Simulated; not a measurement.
# BaLiF3 (Pm-3m): V_F, q = +1, part 2 of 2

How does the lattice of BaLiF3 (Pm-3m) respond to V_F at charge +1, and which states lie at the filling edge? The model is a cell of 80 host atoms with 1 F taken out.

Plane-wave PAW DFT, PBEsol and PBE0 form with 0.372 exact exchange; relaxation and single points of a defect supercell at fixed charge in a uniform background.

So far. Step 3 (Levels and charges at this geometry): Under PBEsol at the first k-point of a 2×2×2 shifted mesh, the highest filled state is spread over 46 of 79 atoms, and the lowest empty one, 6.59 eV above it, is spread over 26 of 79 atoms.

## Step 4: Relaxing the atoms, PBE0 form with 0.372 exact exchange

Level of this step: plane-wave PAW DFT, PBE0 form with 0.372 exact exchange; relaxation of all atoms of a supercell at fixed charge in a uniform background.

A change of functional changes the forces, most of all where a carrier localises, so the structure is relaxed again under PBE0 form with 0.372 exact exchange.

The sampling is now the zone centre alone.

qp1.hrelax/input.yaml reads:

```yaml
crystal:
  checkpoint: "../qp1.relax.run"
  host: checkpoint
total_charge: 1
basis:
  ecutwfc: 420
  xc_grid: 2
hamiltonian:
  xc: { preset: pbe0, exx: 0.372 }
kpoints:
  mp_grid: { grid: [1, 1, 1] }
scf:
  occupations: { method: fixed }
  max_iter: 80
output:
  forces: true
  charged_corrections:
    epsilon: 2.69
    static_epsilon: 15.66
    defect_position: [0.5, 0.25, 0.75]
relax:
  f_tol: 0.03
  max_steps: 40
  escape_saddle: false
checkpoint:
  read: "../qp1.relax.run"
  write: "../qp1.hrelax.run"
  compress: false
  write_wavefunctions: true
  write_every: 100000
```

Command:

```sh
> dft run input.yaml --threads 32 --pin off --max-ram 131891MiB --backend cuda --events-out ev --progress --plain --runs-dir out
```

Numbers of over 12 decimals in the logs are rounded to 6 here.

What it wrote:

```text
[...]
Warning: checkpoint.read: hamiltonian.xc differs: saved pbesol, current {"exchange":"pbe","correlation":"pbe","exx":{"coeff":0.372,"omega":null}}; the SCF iterates under this deck's functional from the saved state
[...]
davidson cushion auto → on  (no smearing: the cushion is to keep the highest requested band from converging to the state above it; pin scf.eigensolver.cushion to override)
[...]
GPU FFT provider: cuFFT
GPU libraries: cuBLAS 13.8.1, cuFFT 12.4.0, cuSOLVER 12.3.2
[...]
Crystal: 79 atoms, lattice volume = 992.541 Å³
Basis set: ecut = 420 eV, 19579 PW (Γ), exchange–correlation on 150×150×150 points (8 copies of the dense FFT grid, shifted against one another)
Bands: 347, of which v1, the nominal top of the filled ones, is band 268 counted from 1 (267 counted from 0)
Symmetry: 1 space group operations
[...]
k-points: 1
[...]
GPU buffer pool allocated for 421875 grid points (all kernels)
[...]
Free energy (F): -136707.246395 eV
[...]
Internal energy: -136707.246395 eV  (E = F + TS)
E sigma→0 (E₀):  -136707.246395 eV
Fermi energy:    2.113993 eV
[...]
--- Forces (eV/Å), atoms counted from 1 ---
  atom   1  Ba     0.00000213    -0.00003078     0.00004527
  atom   2  Ba    -0.00186361     0.00040921    -0.00028533
  [... 4 atoms left out ...]
  [... 73 more lines of this table ...]
  max |Σ_I F_I| component: 1.12e-5 eV/Å
--- Charged-cell corrections in eV (Makov–Payne, q = +1.000 e, ε = 15.660) ---
[...]
E_corr1          = +0.133123  (monopole, q²α_M/2εL)
[...]
--- Band table (eV) ---
[...]
guard bands above this table: 32 of the run's 347 bands. The solve was not asked for them (output.publish_guard_bands: true or output.eigenvalues: true publishes all)
--- Relaxed structure (4 steps of the walk, 3 accepted, 0 SCFs on fresh bases) ---
  F+E_penalty+E_count = -136707.24639528 eV   max|allowed force component| = 8.883e-3 eV/Å
  atoms:
    - { symbol: Ba, position: [0.000597, -0.003096, 0.002767] }
    - { symbol: Ba, position: [0.249961, 0.249267, 0.251688] }
    [... 4 atoms left out ...]
  [... 73 more lines of this table ...]
```

The job ended after 14 s (1 × NVIDIA GB200 with 32 threads of Arm Neoverse V2, shared host; peak memory 1.9 GiB; 50 s of CPU time).

The steps of the relaxation:

```tsv
step	energy less that of the first step (eV)	largest force component (eV/Å)
1	0.0000	0.0639
2	0.0004	0.0783
3	-0.0025	0.0314
4	-0.0039	0.0089
```

Relaxation step 2 was tried and not accepted.

The atoms that moved most (Å):

```tsv
atom	dx	dy	dz	length
Li53	-0.020	0.000	0.000	0.020
Li14	0.020	0.000	0.000	0.020
F76	0.011	0.000	-0.005	0.012
F58	-0.011	0.005	0.000	0.012
F57	-0.011	0.000	-0.005	0.012
F40	0.011	0.005	0.000	0.012
F59	-0.011	-0.005	0.000	0.012
F8	0.011	0.000	0.005	0.012
```

The largest force component ends at 0.0089 eV/Å, within the tolerance of 0.03 eV/Å. The energy fell by 0.00 eV.

Neighbours of the ideal centre at the end:

```tsv
atom	distance (Å)
Li14	2.139
Li53	2.145
F40	2.647
F8	2.649
F58	2.650
F76	2.651
F56	2.653
F49	2.654
F57	2.655
F59	2.658
```

## Step 5: Levels and charges at this geometry

This run also reports how far each state near the gap is spread.

qp1.hyb/input.yaml reads:

```yaml
crystal:
  checkpoint: "../qp1.hrelax.run"
  host: checkpoint
total_charge: 1
basis:
  ecutwfc: 420
  xc_grid: 2
hamiltonian:
  xc: { preset: pbe0, exx: 0.372 }
kpoints:
  mp_grid: { grid: [1, 1, 1] }
scf:
  occupations: { method: fixed }
  max_iter: 80
output:
  forces: true
  charged_corrections:
    epsilon: 2.69
    static_epsilon: 15.66
    defect_position: [0.5, 0.25, 0.75]
  eigenvalues: true
  eigenstates: { localisation: true }
checkpoint:
  read: "../qp1.hrelax.run"
  write: "../qp1.hyb.run"
  compress: false
  write_wavefunctions: false
  write_every: 100000
```

What it wrote:

```text
[...]
Warning: the atoms were moved onto the symmetric positions of the space group found under crystal.symmetry.tolerance 1.0e-5 (fractional; [...]
Warning: checkpoint.read: the run can stay near the saved state's solution: 46 site(s) moved relative to the saved geometry (max |Δs| = 4.701e-6 fractional); [...]
[...]
GPU FFT provider: cuFFT
GPU libraries: cuBLAS 13.8.1, cuFFT 12.4.0, cuSOLVER 12.3.2
[...]
Crystal: 79 atoms, lattice volume = 992.541 Å³
Basis set: ecut = 420 eV, 19579 PW (Γ), exchange–correlation on 150×150×150 points (8 copies of the dense FFT grid, shifted against one another)
Bands: 347, of which v1, the nominal top of the filled ones, is band 268 counted from 1 (267 counted from 0)
Symmetry: 2 space group operations
[...]
k-points: 1
[...]
GPU buffer pool allocated for 421875 grid points (all kernels)
[...]
SCF iter   7: F=-136707.242496 eV  HF=-136707.242506 eV  |Δ(HF+E_count)|=   1.11e-4  Δρ=4.01e-5  dr2=1.13e-4  Hψ=992
SCF 2 stopped early in 7 iterations: F = -136707.242496 eV  dr2 = 1.13e-4
[...]
hybrid outer 1: dexx = +6.485e-1 eV, tail = 2.18e-3 eV
SCF iter   1: F=—  HF=-136707.246284 eV  |Δ(HF+E_count)|=         —  Δρ=2.50e-4  dr2=2.55e-4  Hψ=823
[...]
SCF iter   9: F=-136707.246384 eV  HF=-136707.246384 eV  |Δ(HF+E_count)|=   7.24e-8  Δρ=2.26e-6  dr2=2.49e-8 sched 2.62e-12)  Hψ=1097
SCF 3 converged in 9 iterations: F = -136707.246384 eV  dr2 = 2.49e-8
[...]
Free energy (F): -136707.246392 eV
[...]
Internal energy: -136707.246392 eV  (E = F + TS)
E sigma→0 (E₀):  -136707.246392 eV
Fermi energy:    2.113974 eV
[...]
--- Forces (eV/Å), atoms counted from 1 ---
  atom   1  Ba     0.00000000    -0.00002973     0.00002973
  atom   2  Ba    -0.00188603     0.00040193    -0.00029849
  [... 4 atoms left out ...]
  [... 73 more lines of this table ...]
  max |Σ_I F_I| component: 1.15e-5 eV/Å
[...]
E_corr1          = +0.774985  (monopole, q²α_M/2εL)
[...]
--- Band table (eV) ---
[...]
```

It took 8.1 s on 1 × NVIDIA GB200 with 32 threads; peak memory 2.1 GiB.

Under PBE0 form with 0.372 exact exchange at the zone centre alone, the highest filled state is spread over 47 of 79 atoms, and the lowest empty one, 10.64 eV above it, is spread over 25 of 79 atoms.

From the caveats of place-levels on the PBE0 form with 0.372 exact exchange run of this state at the zone centre alone, each cut to its opening words:

- charge +1: how wide its charge is, is not read beside other atoms or cores, and a band state would take no correction
- charge +1: its only k-point is the zone centre, where a defect's energies can be off by tenths of an eV or more
- charge +1: its alignment with the host at atomic sites is doubtful: the mean over the far sites moves by -0.0613 eV from their farther parts to their nearer, more than [...]
- charge +1: its displacements don't fall off away from the defect: farther atoms stand 0.012 Å off the host's places

## Step 6: Outcome

```yaml
charge: +1
total_moment: none, the run has no spin polarisation
energy_gained_in_the_first_finished_relaxation_of_this_state_as_set_up: 1.52 eV, from the randomly displaced start
largest_displacement_from_the_ideal_sites_pbe0_form_with_0p372_exact_exchange: 0.16 Å, counted against the far atoms
atoms_nearest_to_the_centre_pbe0_form_with_0p372_exact_exchange: Li 2.14, Li 2.14, F 2.65, F 2.65, F 2.65, F 2.65, F 2.65, F 2.65, F 2.66, F 2.66 Å
correction_by_place_levels_image_charge_and_alignment_pbe0_form_with_0p372_exact_exchange: 0.06 eV
highest_filled_state_at_the_first_k_point_pbesol_2x2x2_shifted_mesh: spread over 46 of 79 atoms
lowest_empty_state_at_the_first_k_point_pbesol_2x2x2_shifted_mesh: 6.59 eV above it, spread over 26 of 79 atoms
highest_filled_state_at_the_first_k_point_pbe0_form_with_0p372_exact_exchange_zone_centre_alone: spread over 47 of 79 atoms
lowest_empty_state_at_the_first_k_point_pbe0_form_with_0p372_exact_exchange_zone_centre_alone: 10.64 eV above it, spread over 25 of 79 atoms
```

In words: At charge +1 the cell relaxes by 1.52 eV from its start (a figure that depends in part on that start) in its first finished relaxation; after the last one (PBE0 form with 0.372 exact exchange) atoms stand up to 0.16 Å from the ideal sites; at the first k-point (PBEsol, 2×2×2 shifted mesh) the highest filled state is spread over 46 of 79 atoms and the lowest empty one lies 6.59 eV above it. place-levels (PBE0 form with 0.372 exact exchange) holds charge +1 at 0 μB, and puts (+1/0) at 8.61 eV above the valence top, with a gap of 10.93 eV. The energy fell by 1.520 eV from the randomly displaced start; against the sites as typed, F76 ends farthest off, by 0.16 Å, once the mean shift is taken out. Under PBE0 form with 0.372 exact exchange, from the first step to the last the energy fell by 0.004 eV, and the largest move was 0.020 Å (Li53 and 1 other atom alike). What this leaves open (PBE0 form with 0.372 exact exchange results): sampling at the zone centre alone can move energies of charged and open-shell states by tenths of an eV or more in cells of this size; spin–orbit coupling, which can matter with heavy atoms, is left out.

[Logs are printed without paths, hosts, clocks, repeated set-up lines and the standing remarks that a program may print on its own settings, such as how far it seeks lower states.]

[Hosts, paths, dates, database ids (printed as entryN), source tags and the programs' standing remarks are cut or masked in the printed files.]

[A defect's name tells the site on which it was built; relaxed atoms can leave that site.]

[For some hosts the program warned that the k-mesh of the response run may be too coarse for force constants and the static dielectric constant; such warnings are not shown here.]
